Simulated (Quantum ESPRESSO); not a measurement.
# SrCl2 (Fm-3m): phonons by level of theory

Wanted: the same phonon run on SrCl2 (Fm-3m) at several levels.

Calculated with Quantum ESPRESSO 7.5; DFT LDA, scalar-relativistic, plane waves, PseudoDojo norm-conserving pseudopotentials.

### Step 1. The starting structure

Symmetry: Fm-3m, No. 225, cubic system. The conventional cell has a = 6.977 Å, b = 6.977 Å, c = 6.977 Å, α = 90.00°, β = 90.00°, γ = 90.00°. Nearest to Sr lie 8 Cl at 3.02 Å. Nearest to Cl lie 4 Sr at 3.02 Å. Farther neighbours and most contacts between anions are not listed.

### Step 2. A probe with smearing

Before anything dear is run, a loose run with smearing shows whether this is a metal and how far the cell is from rest.

probe.in

```
 &control
    calculation='scf',
    prefix='x',
    outdir='./tmp',
    pseudo_dir='./pseudo',
    tprnfor=.true.,
    tstress=.true.,
    verbosity='high',
 /
 &system
    ibrav=0,
    nat=3,
    ntyp=2,
    ecutwfc=68.0,
    occupations='smearing',
    smearing='gaussian',
    degauss=0.01,
 /
 &electrons
    conv_thr=1.0d-07,
    mixing_beta=0.7,
    electron_maxstep=100,
 /
ATOMIC_SPECIES
 Sr     87.6200  Sr.upf
 Cl     35.4500  Cl.upf
CELL_PARAMETERS angstrom
     0.000000000    3.488350000    3.488350000
     3.488350000    0.000000000    3.488350000
     3.488350000    3.488350000    0.000000000
ATOMIC_POSITIONS crystal
 Sr     0.000000000   0.000000000   0.000000000
 Cl     0.250000000   0.250000000   0.250000000
 Cl     0.750000000   0.750000000   0.750000000
K_POINTS automatic
 4 4 4 0 0 0
```

Started as:

```sh
$ OMP_NUM_THREADS=1 mpirun -n 4 pw.x -nk 4 -in probe.in > probe.out
```

The program printed:

```text
[banners, grids, parts of the stress and lines that vanish by symmetry left out]
Program PWSCF v.7.5
     Message from routine setup:
     using ibrav=0 with symmetry is DISCOURAGED, use correct ibrav instead
[...]
kinetic-energy cutoff     =      68.0000  Ry
     charge density cutoff     =     272.0000  Ry
     scf convergence threshold =      1.0E-07
[...]
Exchange-correlation= SLA  PW   NOGX NOGC
                           (   1   4   0   0   0   0   0)
[...]
48 Sym. Ops., with inversion, found
[...]
(     0          1          0      )
                  (     0          0          1      )
[...]
( -0.0000000  1.0000000  0.0000000 )
                  ( -0.0000000  0.0000000  1.0000000 )
[...]
(     1          0         -1      )
                  (     0          0         -1      )
[...]
(    -1          1          0      )
                  (     0          1         -1      )
[...]
( -1.0000000  0.0000000 -0.0000000 )
                  ( -0.0000000  1.0000000 -0.0000000 )
[...]
number of k points=     8  Gaussian smearing, width (Ry)=  0.0100
[...]
End of self-consistent calculation
[...]
the Fermi energy is     4.6284 ev
!    total energy              =    -134.69796268 Ry
[...]
convergence has been achieved in   7 iterations
[...]
atom    1 type  1   force =     0.00000000   -0.00000000   -0.00000000
     atom    2 type  2   force =     0.00000000   -0.00000000   -0.00000000
     atom    3 type  2   force =    -0.00000000   -0.00000000   -0.00000000
[...]
Total force =     0.000000     Total SCF correction =     0.000000
[...]
total   stress  (Ry/bohr**3)                   (kbar)     P=      -28.76
[...]
XML data file, charge density, pseudopotentials, collected wavefunctions

   JOB DONE.
```

Run time: 8.1 s. Hardware: 4 MPI ranks of Intel Xeon at 2.50GHz (Skylake/Cascade Lake), shared host.

Numbers from this step:

```
volume per atom   : 28.30 Å³
pressure          : -2.876 GPa
gap on the k-mesh : 4.881 eV
```

A gap of 4.9 eV opens on this mesh, so the crystal is taken as an insulator; the start stands at -2.9 GPa.

### Step 3. Relaxation

The relaxation runs at a cutoff a fifth above that of the response, since stress converges more slowly with the basis than frequencies do. Forces and stress are brought to rest with tight thresholds.

relax.in

```
 &control
    calculation='vc-relax',
    prefix='x',
    outdir='./tmp',
    pseudo_dir='./pseudo',
    tprnfor=.true.,
    tstress=.true.,
    forc_conv_thr=2.0d-05,
    etot_conv_thr=1.0d-07,
    nstep=40,
 /
 &system
    ibrav=0,
    nat=3,
    ntyp=2,
    ecutwfc=82,
    occupations='fixed',
    nbnd=14,
 /
 &electrons
    conv_thr=1.0d-11,
    mixing_beta=0.7,
    electron_maxstep=100,
 /
 &ions
 /
 &cell
    press_conv_thr=0.2,
 /
ATOMIC_SPECIES
 Sr     87.6200  Sr.upf
 Cl     35.4500  Cl.upf
CELL_PARAMETERS angstrom
     0.000000000    3.488350000    3.488350000
     3.488350000    0.000000000    3.488350000
     3.488350000    3.488350000    0.000000000
ATOMIC_POSITIONS crystal
 Sr     0.000000000   0.000000000   0.000000000
 Cl     0.250000000   0.250000000   0.250000000
 Cl     0.750000000   0.750000000   0.750000000
K_POINTS automatic
 6 6 6 0 0 0
```

Started as:

```sh
$ OMP_NUM_THREADS=1 mpirun -n 4 pw.x -nk 4 -in relax.in > relax.out
```

The program printed:

```text
[banners, grids, parts of the stress and lines that vanish by symmetry left out]
[banner, memory and clock lines left out]
Program PWSCF v.7.5

[...]
kinetic-energy cutoff     =      82.0000  Ry
     charge density cutoff     =     328.0000  Ry
     scf convergence threshold =      1.0E-11
[...]
energy convergence thresh.=      1.0E-07
     force convergence thresh. =      2.0E-05
     press convergence thresh. =      2.0E-01
     Exchange-correlation= SLA  PW   NOGX NOGC
                           (   1   4   0   0   0   0   0)
[...]
48 Sym. Ops., with inversion, found
[...]
number of k points=    16
[...]
End of self-consistent calculation
[...]
highest occupied, lowest unoccupied level (ev):     2.9005    7.7817
!    total energy              =    -134.69799361 Ry
[...]
convergence has been achieved in  11 iterations
[...]
atom    1 type  1   force =     0.00000000   -0.00000000    0.00000000
     atom    2 type  2   force =     0.00000000   -0.00000000   -0.00000000
     atom    3 type  2   force =    -0.00000000    0.00000000    0.00000000
     Total force =     0.000000     Total SCF correction =     0.000000
[...]
total   stress  (Ry/bohr**3)                   (kbar)     P=      -28.67
[...]
number of bfgs steps    =   0
[...]
CELL_PARAMETERS (angstrom)
[...]
ATOMIC_POSITIONS (crystal)
Sr               0.0000000000        0.0000000000       -0.0000000000
Cl               0.2500000000        0.2500000000        0.2500000000
Cl               0.7500000000        0.7500000000        0.7500000000
[...]
New effective cutoffs (rho, wfc):  331.19   82.80
[...]
End of self-consistent calculation
[...]
highest occupied, lowest unoccupied level (ev):     3.0421    7.9785
!    total energy              =    -134.69948834 Ry
[...]
convergence has been achieved in   7 iterations
[...]
atom    1 type  1   force =     0.00000000   -0.00000000   -0.00000000
     atom    2 type  2   force =    -0.00000000   -0.00000000    0.00000000
     atom    3 type  2   force =    -0.00000000    0.00000000    0.00000000
     Total force =     0.000000     Total SCF correction =     0.000000
[...]
total   stress  (Ry/bohr**3)                   (kbar)     P=      -24.04
[...]
number of bfgs steps    =   1
[...]
WARNING: bfgs curvature condition failed, Theta= 0.964
[...]
CELL_PARAMETERS (angstrom)
[...]
ATOMIC_POSITIONS (crystal)
Sr              -0.0000000000        0.0000000000       -0.0000000000
[...]
New effective cutoffs (rho, wfc):  336.10   84.03
[...]
End of self-consistent calculation
[...]
highest occupied, lowest unoccupied level (ev):     3.2606    8.2810
!    total energy              =    -134.70119137 Ry
[...]
convergence has been achieved in   7 iterations
[...]
atom    1 type  1   force =     0.00000000    0.00000000    0.00000000
     atom    2 type  2   force =     0.00000000   -0.00000000   -0.00000000
     atom    3 type  2   force =    -0.00000000    0.00000000   -0.00000000
     Total force =     0.000000     Total SCF correction =     0.000000
[...]
total   stress  (Ry/bohr**3)                   (kbar)     P=      -16.38
[...]
number of bfgs steps    =   2
[...]
CELL_PARAMETERS (angstrom)
[...]
ATOMIC_POSITIONS (crystal)
[...]
New effective cutoffs (rho, wfc):  345.47   86.37
[...]
End of self-consistent calculation
[...]
highest occupied, lowest unoccupied level (ev):     3.6835    8.7862
!    total energy              =    -134.70246386 Ry
[...]
convergence has been achieved in   7 iterations
[...]
atom    1 type  1   force =     0.00000000    0.00000000    0.00000000
     atom    2 type  2   force =    -0.00000000    0.00000000    0.00000000
     atom    3 type  2   force =     0.00000000   -0.00000000    0.00000000
     Total force =     0.000000     Total SCF correction =     0.000000
[...]
total   stress  (Ry/bohr**3)                   (kbar)     P=        0.24
[...]
number of bfgs steps    =   4
[...]
CELL_PARAMETERS (angstrom)
[...]
ATOMIC_POSITIONS (crystal)
[...]
New effective cutoffs (rho, wfc):  345.34   86.34
[...]
End of self-consistent calculation
[...]
highest occupied, lowest unoccupied level (ev):     3.6777    8.7809
!    total energy              =    -134.70246409 Ry
[...]
convergence has been achieved in   5 iterations
[...]
atom    1 type  1   force =    -0.00000000   -0.00000000   -0.00000000
     atom    2 type  2   force =     0.00000000    0.00000000   -0.00000000
     atom    3 type  2   force =     0.00000000    0.00000000   -0.00000000
     Total force =     0.000000     Total SCF correction =     0.000000
[...]
total   stress  (Ry/bohr**3)                   (kbar)     P=       -0.00
[...]
number of bfgs steps    =   5
[...]
small trust_radius: resetting bfgs history
[...]
CELL_PARAMETERS (angstrom)
[...]
ATOMIC_POSITIONS (crystal)
[...]
New effective cutoffs (rho, wfc):  345.35   86.34
[...]
End of self-consistent calculation
[...]
highest occupied, lowest unoccupied level (ev):     3.6777    8.7809
!    total energy              =    -134.70246409 Ry
[...]
convergence has been achieved in   2 iterations
[...]
atom    1 type  1   force =    -0.00000000   -0.00000000   -0.00000000
     atom    2 type  2   force =    -0.00000000   -0.00000000   -0.00000000
     atom    3 type  2   force =     0.00000000    0.00000000    0.00000000
     Total force =     0.000000     Total SCF correction =     0.000000
[...]
total   stress  (Ry/bohr**3)                   (kbar)     P=       -0.00
[...]
bfgs converged in   7 scf cycles and   6 bfgs steps
[...]
End of BFGS Geometry Optimization
     Final enthalpy           =    -134.7024640904 Ry
     File ./tmp/x.bfgs deleted, as requested
[...]
CELL_PARAMETERS (angstrom)
[...]
ATOMIC_POSITIONS (crystal)
[...]
Cl               0.2500000000        0.2500000000        0.2500000000
Cl               0.7500000000        0.7500000000        0.7500000000
[...]
Final scf calculation at the relaxed structure.
[...]
kinetic-energy cutoff     =      82.0000  Ry
     charge density cutoff     =     328.0000  Ry
     scf convergence threshold =      1.0E-13
[...]
press convergence thresh. =      2.0E-01
     Exchange-correlation= SLA  PW   NOGX NOGC
                           (   1   4   0   0   0   0   0)
[...]
48 Sym. Ops., with inversion, found
[...]
number of k points=    16
[...]
c_bands:  2 eigenvalues not converged
[...]
End of self-consistent calculation
[...]
highest occupied, lowest unoccupied level (ev):     3.6777    8.7809
!    total energy              =    -134.70245609 Ry
[...]
convergence has been achieved in  11 iterations
[...]
atom    1 type  1   force =    -0.00000000   -0.00000000    0.00000000
     atom    2 type  2   force =     0.00000000   -0.00000000   -0.00000000
     atom    3 type  2   force =     0.00000000   -0.00000000    0.00000000
     Total force =     0.000000     Total SCF correction =     0.000000
[...]
total   stress  (Ry/bohr**3)                   (kbar)     P=       -0.01
[...]
XML data file, charge density, pseudopotentials, collected wavefunctions
```

The job ended after 1.8 min (4 MPI ranks).

The steps of the relaxation:

```
step  energy less that of the first step (eV)  largest force (eV/Å)  pressure (GPa)  volume (Å³)
   1                                   0.0000                0.0000           -2.87        84.90
   2                                  -0.0203                0.0000           -2.40        83.66
   3                                  -0.0435                0.0000           -1.64        81.83
   4                                  -0.0603                0.0000           -0.31        79.14
   5                                  -0.0608                0.0000            0.02        78.53
   6                                  -0.0608                0.0000            0.00        78.57
   7                                  -0.0608                0.0000            0.00        78.57
   8                                  -0.0607                0.0000            0.00        78.57
```

| conventional cell, symmetrised | before | after | change |
| --- | --- | --- | --- |
| a (Å) | 6.977 | 6.799 | -2.5 % |
| b (Å) | 6.977 | 6.799 | -2.5 % |
| c (Å) | 6.977 | 6.799 | -2.5 % |
| volume (Å³/atom) | 28.30 | 26.19 | -7.5 % |

Final coordinates:

```cif
data_structure
_symmetry_space_group_name_H-M 'P 1'
_symmetry_Int_Tables_number 1
_cell_length_a 4.8075
_cell_length_b 4.8075
_cell_length_c 4.8075
_cell_angle_alpha 60.000
_cell_angle_beta 60.000
_cell_angle_gamma 60.000
_cell_volume 78.57
loop_
_atom_site_label
_atom_site_type_symbol
_atom_site_fract_x
_atom_site_fract_y
_atom_site_fract_z
_atom_site_occupancy
Sr1 Sr 0.00000 0.00000 0.00000 1
Cl2 Cl 0.25000 0.25000 0.25000 1
Cl3 Cl 0.75000 0.75000 0.75000 1
```

The last row of the table of steps is pw.x's closing run on a basis chosen anew for the final cell, so its energy can jump.

Read from the output:

* volume per atom: 26.19 Å³
* pressure: -0.001 GPa
* gap on the k-mesh: 5.103 eV

The volume changes by -7.5 % from the cell with which this run began.

### Step 4. Ground state

Perturbation theory inherits every error of the wavefunctions, so the threshold is set near the limit of the arithmetic. With a gap, occupations are fixed, which also allows the response to an electric field.

scf.in

```
 &control
    calculation='scf',
    prefix='x',
    outdir='./tmp',
    pseudo_dir='./pseudo',
    tprnfor=.true.,
    tstress=.true.,
 /
 &system
    ibrav=0,
    nat=3,
    ntyp=2,
    ecutwfc=68.0,
    occupations='fixed',
    nbnd=14,
 /
 &electrons
    conv_thr=1.0d-12,
    mixing_beta=0.7,
    electron_maxstep=100,
 /
ATOMIC_SPECIES
 Sr     87.6200  Sr.upf
 Cl     35.4500  Cl.upf
CELL_PARAMETERS angstrom
     0.000000000    3.399443862    3.399443862
     3.399443862    0.000000000    3.399443862
     3.399443862    3.399443862    0.000000000
ATOMIC_POSITIONS crystal
 Sr     0.000000000   0.000000000   0.000000000
 Cl     0.250000000   0.250000000   0.250000000
 Cl     0.750000000   0.750000000   0.750000000
K_POINTS automatic
 6 6 6 0 0 0
```

Started as:

```sh
$ OMP_NUM_THREADS=1 mpirun -n 4 pw.x -nk 4 -in scf.in > scf.out
```

The program printed:

```text
[banners, grids, parts of the stress and lines that vanish by symmetry left out]
[banner, memory and clock lines left out]
Program PWSCF v.7.5

[...]
kinetic-energy cutoff     =      68.0000  Ry
     charge density cutoff     =     272.0000  Ry
     scf convergence threshold =      1.0E-12
[...]
Exchange-correlation= SLA  PW   NOGX NOGC
                           (   1   4   0   0   0   0   0)
[...]
48 Sym. Ops., with inversion, found
[...]
number of k points=    16
[...]
End of self-consistent calculation
[...]
highest occupied, lowest unoccupied level (ev):     3.6777    8.7810
!    total energy              =    -134.70243084 Ry
[...]
convergence has been achieved in  11 iterations
[...]
atom    1 type  1   force =     0.00000000   -0.00000000    0.00000000
     atom    2 type  2   force =     0.00000000    0.00000000    0.00000000
     atom    3 type  2   force =    -0.00000000   -0.00000000    0.00000000
     Total force =     0.000000     Total SCF correction =     0.000000
[...]
total   stress  (Ry/bohr**3)                   (kbar)     P=       -0.03
[...]
XML data file, charge density, pseudopotentials, collected wavefunctions
```

It took 15 s on 4 MPI ranks.

This step gave:

- pressure: -0.003000 GPa

The cell stands at -0.0030 GPa, close enough for phonons.

(Part 1 of 5 ends here.)

[Host names and launcher messages were left out of these logs when they were recorded.]

[Logs are printed without paths, hosts, clocks, repeated set-up lines and the standing remarks that a program may print on its own settings, such as how far it seeks lower states.]

[Hosts, paths, dates, database ids (printed as entryN), source tags and the programs' standing remarks are cut or masked in the printed files.]
